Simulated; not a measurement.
**WSO (model structure): convergence and level of theory in optics**

How far do the settings move the optical read-outs of WSO (model structure)? The structure is a model built here, which may or may not match a known phase.

Calculated with an electronic-structure code; DFT, PBE, plane-wave PAW, default files, scalar-relativistic, independent-particle optical response without local fields.

Report form: the programs' logs are mostly left out.

### 1. The structure

The cell holds 3 atoms: 1 W, 1 S and 1 O. Its edges and angles: a = 2.880 Å, b = 2.880 Å, c = 29.460 Å, α = 90.0°, β = 90.0°, γ = 120.0°. The S of the upper face replaced by O in a single layer of WS2. Vacuum lies along c. The height across the vacuum is the one that the program set for its solve, not the one typed.

### 2. Relaxation

The structure was built or cut out here, so it is relaxed before any spectrum is computed.

This step: DFT, PBE, plane-wave PAW, default files, scalar-relativistic, relaxation.

File input.yaml:

```yaml
crystal:
  lattice:
    - [2.87995161, 0.0, 0.0]
    - [-1.43997581, 2.49411125, 0.0]
    - [0.0, 0.0, 19.125]
  atoms:
    - { symbol: W, position: [0.0, 0.0, 0.5] }
    - { symbol: S, position: [0.33333333, 0.66666667, 0.42600938] }
    - { symbol: O, position: [0.33333333, 0.66666667, 0.57399062] }
  periodic: [true, true, false]
kpoints:
  mp_grid: { grid: [11, 11, 1] }
scf:
  occupations: { method: fermi_dirac, width: 0.05 }
hamiltonian:
  xc: pbe
  pseudopotentials: { kind: paw }
output:
  forces: true
  stress: true
relax:
  f_tol: 0.02
  max_steps: 50
  cell: {}
```

Started as:

```bash
dft run input.yaml --threads 4 --pin off --max-ram 8192MiB --backend cpu --events-out ev --progress --plain --runs-dir out
```

Elapsed: 15 s, on 4 threads of Arm Neoverse V2, shared host; peak memory 0.5 GiB.

With the open boundary the program solves in a cell lengthened to 29.5 Å along the normal; volumes below are of that cell.

Step by step:

| step | energy less that of the first step (eV) | largest force component (eV/Å) | volume (Å³) |
| --- | --- | --- | --- |
| 1 | 0.0000 | 11.2217 | 211.61 |
| 2 | -1.4682 | 1.6129 | 232.78 |
| 3 | -1.5333 | 0.1429 | 229.39 |
| 4 | -1.5337 | 0.0105 | 230.17 |
| 5 | -1.5338 | 0.0064 | 230.00 |
| 6* | -1.5455 | 0.0072 | 230.00 |
| 7 | -1.5454 | 0.0006 | 230.41 |
| 8* | -1.5456 | 0.0007 | 230.41 |

Relaxation steps marked * repeat the geometry before them on a plane-wave basis chosen anew for their cell, so energy and pressure can jump there.

The run keeps the 6 symmetry operations that it works with, so distortions that break them were not tested.

```
cell as run  before  after  change
      a (Å)   2.880  3.005  +4.3 %
      b (Å)   2.880  3.005  +4.3 %
```

The atoms that moved most (Å, along periodic axes as changes of fractional coordinates times the final cell, across vacuum about the mean position):

```csv
atom,dx,dy,dz,length
W1,0.000,0.000,0.156,0.156
O3,0.000,0.000,-0.093,0.093
S2,0.000,0.000,-0.063,0.063
```

The relaxed structure:

```
W S O
1.0
     3.00515    0.00000    0.00000
    -1.50258    2.60254    0.00000
     0.00000    0.00000   29.46028
W S O
1 1 1
Direct
  0.00000 0.00000 0.32990
  0.33333 0.66667 0.27440
  0.33333 0.66667 0.36947
```

The relaxation ends with a largest force component of 6.5e-4 eV/Å.

### 3. Spectrum

The spectrum is a sum over vertical transitions between filled and empty bands at the fixed density, so many empty bands are needed.

This step: DFT, PBE, plane-wave PAW, default files, scalar-relativistic, independent-particle optical response without local fields.

File input.yaml:

```yaml
crystal:
  lattice:
    - [3.00515375, 3.0e-09, 0.0]
    - [-1.5025768776, 2.6025394883, 0.0]
    - [0.0, 0.0, 29.46028243]
  atoms:
    - { symbol: W, position: [0.0, 0.0, 0.3298968388] }
    - { symbol: S, position: [0.3333333333, 0.6666666667, 0.2744031365] }
    - { symbol: O, position: [0.3333333333, 0.6666666667, 0.3694686933] }
  periodic: [true, true, false]
kpoints:
  mp_grid: { grid: [10, 10, 1] }
scf:
  occupations: { method: fixed }
hamiltonian:
  xc: pbe
  pseudopotentials: { kind: paw }
output:
  optics:
    e_range: [0, 10]
    de: 0.05
    sigma: 0.1
    nscf_kmesh: { grid: [18, 18, 1] }
    bands: { spectra_wanted_up_to: 10 }
```

It took 29 s on 4 threads; peak memory 0.98 GiB; 1.8 min of CPU time.

This step gave:

| Quantity | Value |
| --- | --- |
| static polarisability along x | 5.453 Å |
| onset (0.5 % absorbance, or the direct gap if higher) | 2.328 eV |
| strongest absorbance peak | 4.955 eV |
| peak absorbance | 27.91 % |
| least direct gap on the mesh | 2.328 eV |
| bands summed | 34 |
| spectra valid up to | 14.66 eV |
| program's estimate of the k-sum error in Im epsilon | 0.08 % |
| electrons in the f-sum | 17.22 |

The absorbance of the free sheet, E ∥ x or y has structure finer than the step of the table below, so its rows give means over 0.5 eV, whole bins alone (the curve runs from 0 to 10 eV). Peaks (eV: height): 3.30: 16.1, 4.20: 18.1, 4.95: 27.9, 8.55: 17.6.

Table of absorbance of the free sheet, E ∥ x or y by photon energy; means over each step:

```
photon energy (eV)  absorbance of the free sheet, E ∥ x or y (%)
               1.5                                             0
               2.0                                         0.135
               2.5                                          9.06
               3.0                                          13.2
               3.5                                          12.2
               4.0                                          10.5
               4.5                                          12.7
               5.0                                          22.4
               5.5                                          14.3
               6.0                                          15.5
               6.5                                          11.6
               7.0                                          10.3
               7.5                                          13.7
               8.0                                          12.4
               8.5                                          15.7
               9.0                                          12.6
               9.5                                          9.52
```

### 4. Biaxial strain, x -2.0 %, y -2.0 %

How does the response follow a deformation of the cell?

input.yaml: that of step 3 with these lines changed.

```diff
@@ -2,4 +2,4 @@
   lattice:
-    - [3.00515375, 3.0e-09, 0.0]
-    - [-1.5025768776, 2.6025394883, 0.0]
+    - [2.945050675, 3.0e-09, 0.0]
+    - [-1.4725253401, 2.5504886985, 0.0]
     - [0.0, 0.0, 29.46028243]
```

Elapsed: 27 s, on 4 threads; peak memory 0.93 GiB.

Read-outs, printed or worked out from the files:

```
static polarisability along x                         : 5.260 Å
onset (0.5 % absorbance, or the direct gap if higher) : 2.568 eV
strongest absorbance peak                             : 5.213 eV
peak absorbance                                       : 28.02 %
least direct gap on the mesh                          : 2.568 eV
bands summed                                          : 33
spectra valid up to                                   : 13.81 eV
electrons in the f-sum                                : 17.13
```

The atoms keep their fractional positions in the strained cell; they aren't relaxed.

The absorbance of the free sheet has structure finer than the step of the table below, so its rows give means over 0.25 eV, whole bins alone (the curve runs from 0 to 10 eV). Peaks (eV: height): base run 3.300: 16.1, 4.200: 18.1, 4.950: 27.9, 8.550: 17.6; biaxial strain, x -2.0 %, y -2.0 % 3.400: 17.6, 4.500: 21.4, 5.200: 28.0, 6.400: 18.5, 7.950: 18.3, 9.000: 18.2.

The runs together. The absorbance of the free sheet by photon energy; means over each step:

```
photon energy (eV)  base run (%)  biaxial strain, x -2.0 %, y -2.0 % (%)
              1.75             0                                       0
              2.00       0.00572                                       0
              2.25          2.47                                  0.0119
              2.50          10.1                                    3.85
              2.75          12.0                                    12.0
              3.00          13.0                                    12.9
              3.25          15.1                                    15.6
              3.50          11.9                                    14.7
              3.75          8.41                                    8.85
              4.00          8.62                                    6.09
              4.25          15.0                                    8.17
              4.50          11.6                                    19.5
              4.75          17.7                                    15.4
              5.00          25.3                                    21.5
              5.25          16.6                                    25.8
              5.50          13.9                                    16.0
              5.75          14.5                                    13.9
              6.00          16.2                                    14.7
              6.25          13.5                                    16.7
              6.50          11.7                                    14.5
              6.75          10.1                                    10.5
              7.00          10.1                                    11.3
              7.25          12.3                                    9.63
              7.50          13.9                                    11.7
              7.75          13.5                                    13.5
              8.00          11.6                                    16.2
              8.25          14.3                                    11.2
              8.50          16.6                                    12.7
              8.75          13.7                                    16.3
              9.00          13.3                                    16.7
              9.25          10.5                                    13.6
              9.50          9.10                                    12.5
              9.75          9.67                                    10.3
```

The static polarisability goes from 5.45 to 5.26 Å, the least direct gap goes from 2.33 to 2.57 eV, the onset goes from 2.33 to 2.57 eV and the strongest peak goes from 4.96 to 5.21 eV, at about the same cost.

### 5. Spin-orbit coupling

Does spin-orbit coupling matter here? It needs spinor wave functions, so it costs several times more.

This step: DFT, PBE, plane-wave PAW, default files, with spin-orbit coupling, independent-particle optical response without local fields.

input.yaml, the sections that differ from step 4:

```yaml
crystal:
  lattice:
    - [3.00515375, 3.0e-09, 0.0]
    - [-1.5025768776, 2.6025394883, 0.0]
    - [0.0, 0.0, 29.46028243]
  atoms:
    - { symbol: W, position: [0.0, 0.0, 0.3298968388] }
    - { symbol: S, position: [0.3333333333, 0.6666666667, 0.2744031365] }
    - { symbol: O, position: [0.3333333333, 0.6666666667, 0.3694686933] }
  periodic: [true, true, false]
hamiltonian:
  xc: pbe
  pseudopotentials: { kind: paw_fr }
magnetization:
  noncollinear: true
  spin_orbit: true
# kpoints, scf, output: as in step 4
```

It took 3.2 min on 4 threads; peak memory 1.9 GiB; 12 min of CPU time.

Read-outs, printed or worked out from the files:

* static polarisability along x: 5.499 Å
* onset (0.5 % absorbance, or the direct gap if higher): 2.181 eV
* strongest absorbance peak: 5.027 eV
* peak absorbance: 21.47 %
* least direct gap on the mesh: 2.181 eV
* bands summed: 66
* spectra valid up to: 13.64 eV
* program's estimate of the k-sum error in Im epsilon: 0.06 %
* electrons in the f-sum: 17.02

The absorbance of the free sheet has structure finer than the step of the table below, so its rows give means over 0.5 eV, whole bins alone (the curve runs from 0 to 10 eV). Peaks (eV: height): base run 3.30: 16.1, 4.20: 18.1, 4.95: 27.9, 8.55: 17.6; spin-orbit coupling 3.05: 14.4, 4.40: 17.0, 5.05: 21.4, 7.65: 16.3, 8.65: 15.2.

The runs together. Table of absorbance of the free sheet by photon energy; means over each step:

```
photon energy (eV)  base run (%)  spin-orbit coupling (%)
               1.5             0                        0
               2.0         0.135                     1.16
               2.5          9.06                     8.95
               3.0          13.2                     13.3
               3.5          12.2                     11.4
               4.0          10.5                     9.57
               4.5          12.7                     14.9
               5.0          22.4                     19.9
               5.5          14.3                     15.0
               6.0          15.5                     15.4
               6.5          11.6                     12.1
               7.0          10.3                     10.5
               7.5          13.7                     13.8
               8.0          12.4                     12.8
               8.5          15.7                     14.7
               9.0          12.6                     13.1
               9.5          9.52                     9.98
```

The static polarisability goes from 5.45 to 5.50 Å, the least direct gap goes from 2.33 to 2.18 eV, the onset goes from 2.33 to 2.18 eV and the strongest peak goes from 4.96 to 5.03 eV, at 6.8 times the base run's time.

### 6. One more variant

In this try the input is made faulty on purpose, to show what that does.

This step: DFT, PBE, plane-wave PAW, default files, scalar-relativistic, independent-particle optical response without local fields.

input.yaml: that of step 5 with these lines changed.

```diff
@@ -14,8 +14,6 @@
   occupations: { method: fixed }
+  max_iter: 60
 hamiltonian:
   xc: pbe
-  pseudopotentials: { kind: paw_fr }
-magnetization:
-  noncollinear: true
-  spin_orbit: true
+  pseudopotentials: { kind: paw }
 output:
@@ -27 +25,2 @@
     bands: { spectra_wanted_up_to: 10 }
+    scheme: voigt
```

It took 0.02 s on 4 threads; peak memory 0.023 GiB.

The run ended with an error.

The program's message: “Error: YAML parse error: error: line 26 column 5: unknown variant `voigt`, expected one of fermi_dirac, gaussian, methfessel_paxton”

The change that led to it: output.optics.scheme = "voigt".

The cure is to go back to the base run's input.

### 7. Sum at the mesh points, 18×18×1

How good is the plain sum over mesh points?

input.yaml: that of step 6 with these lines changed.

```diff
@@ -14,3 +14,2 @@
   occupations: { method: fixed }
-  max_iter: 60
 hamiltonian:
@@ -24,3 +23,3 @@
     nscf_kmesh: { grid: [18, 18, 1] }
+    kdotp_interpolation: "off"
     bands: { spectra_wanted_up_to: 10 }
-    scheme: voigt
```

Run time: 18 s. Hardware: 4 threads; peak memory 0.67 GiB.

This step gave:

- static polarisability along x: 5.453 Å
- least direct gap on the mesh: 2.328 eV
- bands summed: 34
- spectra valid up to: 14.77 eV
- electrons in the f-sum: 17.22

The sum runs over mesh points 0.13 Å⁻¹ apart with no interpolation, so peaks are partly noise of the mesh and static values carry its error.

(Continued in part 2 of 2.)

[Logs are printed without paths, hosts, clocks, repeated set-up lines and the standing remarks that a program may print on its own settings, such as how far it seeks lower states.]

[Hosts, paths, dates, database ids (printed as entryN), source tags and the programs' standing remarks are cut or masked in the printed files.]
